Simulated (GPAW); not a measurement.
Consider TiAg (P4/mmm).

```xyz
2
Lattice="2.9020 0.0000 0.0000 0.0000 2.9020 0.0000 0.0000 0.0000 4.0770" Properties=species:S:1:pos:R:3 pbc="T T T"
Ag    0.0000    0.0000    0.0000
Ti    1.4510    1.4510    2.0385
```

Absorber: atom 1, with 8 Ti at 2.89 Å and 4 Ag at 2.90 Å (cuboctahedral, site symmetry 4/mmm). Method: GPAW, PBE, excited-electron core hole (neutral cell), 8-atom cell with 5.8 Å between holes, 6×6×6 k points, dipole transitions, Gaussian full width 2.4 eV up to 4 eV, rising linearly to 3.5 eV at 25 eV.

What does the Ag L₃ edge look like?

Main maxima up to 30 eV above the zero (height): 1.6 eV (1.00), 10.0 eV (1.33), 17.4 eV (1.19) and 23.4 eV (1.44). At an L edge the dipole rule selects empty d and s states; the absorber's d shell is nominally full, so the onset shows only d character mixed into the empty bands. 

The Ag L₃ spectrum (energy from the lowest empty level; intensity scaled to a mean of 1 over the first 20 eV; polarised curves are means over the symmetry-equivalent atoms):

| E (eV) | isotropic | ε ⊥ c | ε ∥ c |
| --- | --- | --- | --- |
| -2.0 | 0.03 | 0.03 | 0.03 |
| -1.4 | 0.09 | 0.09 | 0.10 |
| -0.8 | 0.24 | 0.23 | 0.26 |
| -0.2 | 0.46 | 0.44 | 0.50 |
| 0.4 | 0.72 | 0.69 | 0.78 |
| 1.0 | 0.93 | 0.89 | 1.01 |
| 1.6 | 1.00 | 0.96 | 1.09 |
| 2.2 | 0.92 | 0.89 | 1.00 |
| 2.8 | 0.75 | 0.72 | 0.80 |
| 3.4 | 0.59 | 0.58 | 0.62 |
| 4.0 | 0.52 | 0.52 | 0.51 |
| 4.6 | 0.52 | 0.53 | 0.49 |
| 5.2 | 0.59 | 0.61 | 0.54 |
| 5.8 | 0.69 | 0.71 | 0.66 |
| 6.4 | 0.81 | 0.81 | 0.80 |
| 7.0 | 0.93 | 0.92 | 0.95 |
| 7.6 | 1.05 | 1.03 | 1.08 |
| 8.2 | 1.16 | 1.15 | 1.19 |
| 8.8 | 1.26 | 1.25 | 1.28 |
| 9.4 | 1.32 | 1.31 | 1.33 |
| 10.0 | 1.33 | 1.33 | 1.34 |
| 10.6 | 1.31 | 1.31 | 1.32 |
| 11.2 | 1.27 | 1.27 | 1.27 |
| 11.8 | 1.22 | 1.22 | 1.22 |
| 12.4 | 1.17 | 1.17 | 1.17 |
| 13.0 | 1.12 | 1.12 | 1.12 |
| 13.6 | 1.07 | 1.08 | 1.07 |
| 14.2 | 1.03 | 1.04 | 1.02 |
| 14.8 | 1.02 | 1.03 | 1.00 |
| 15.4 | 1.04 | 1.05 | 1.01 |
| 16.0 | 1.09 | 1.11 | 1.06 |
| 16.6 | 1.15 | 1.17 | 1.12 |
| 17.2 | 1.19 | 1.20 | 1.17 |
| 17.8 | 1.17 | 1.17 | 1.16 |
| 18.4 | 1.10 | 1.10 | 1.09 |
| 19.0 | 1.00 | 1.01 | 1.00 |
| 19.6 | 0.94 | 0.95 | 0.93 |
| 20.2 | 0.95 | 0.96 | 0.94 |
| 20.8 | 1.03 | 1.04 | 1.02 |
| 21.4 | 1.17 | 1.17 | 1.16 |
| 22.0 | 1.31 | 1.31 | 1.30 |
| 22.6 | 1.40 | 1.40 | 1.40 |
| 23.2 | 1.44 | 1.44 | 1.45 |
| 23.8 | 1.43 | 1.43 | 1.44 |
| 24.4 | 1.39 | 1.38 | 1.41 |
| 25.0 | 1.33 | 1.32 | 1.35 |
| 25.6 | 1.25 | 1.24 | 1.27 |
| 26.2 | 1.17 | 1.16 | 1.19 |
| 26.8 | 1.10 | 1.09 | 1.11 |
| 27.4 | 1.03 | 1.03 | 1.04 |
| 28.0 | 0.99 | 0.99 | 0.99 |
| 28.6 | 0.97 | 0.97 | 0.97 |
| 29.2 | 0.98 | 0.98 | 0.98 |
| 29.8 | 1.00 | 1.01 | 0.99 |
| 30.4 | 1.03 | 1.04 | 1.01 |
| 31.0 | 1.05 | 1.06 | 1.03 |
| 31.6 | 1.06 | 1.07 | 1.03 |

Only the L₃ part is meant: spin–orbit coupling of the core level isn't computed and the L₂ copy isn't added. The script folds with a Gaussian, whereas the core hole's own line is a Lorentzian, so the onset is too steep and the first peak too high. The holes are only 5.8 Å apart, so the shape is probably not converged with cell size; no larger cell was run here. Lifetime broadening is put in by hand, and intensities beyond about 20 eV depend on it and on the partial waves. The structure is a published determination, not relaxed.

Measured cost of the runs behind these results (GPAW, PBE, TiAg, cutoff 430 eV), all on 4 MPI ranks of Intel Xeon Platinum 8488C (Sapphire Rapids), shared host:

| run | atoms | k-mesh | spectrum's k-mesh | empty bands | core hole | wall time |
| --- | --- | --- | --- | --- | --- | --- |
| SCF | 2 | 9×9×6 | – | – | – | 7.6 s |
| core-level spectrum | 8 | 6×6×6 | 6×6×6 | 105 | XCH | 87 s |

[Banner, clock and machine lines of the logs are left out without a mark of their own.]

[Logs are printed without paths, hosts, clocks, repeated set-up lines and the standing remarks that a program may print on its own settings, such as how far it seeks lower states.]

[Hosts, paths, dates, database ids (printed as entryN), source tags and the programs' standing remarks are cut or masked in the printed files.]

[Lists of maxima count a maximum above −3 eV only where it reaches 4 % of the highest in the window and stands out from its surroundings by 2 % of it (1.5 % where it reaches 55 %); shoulders and weaker maxima are passed over, and of the rest the first, up to two pre-edge ones and the few strongest are named.]
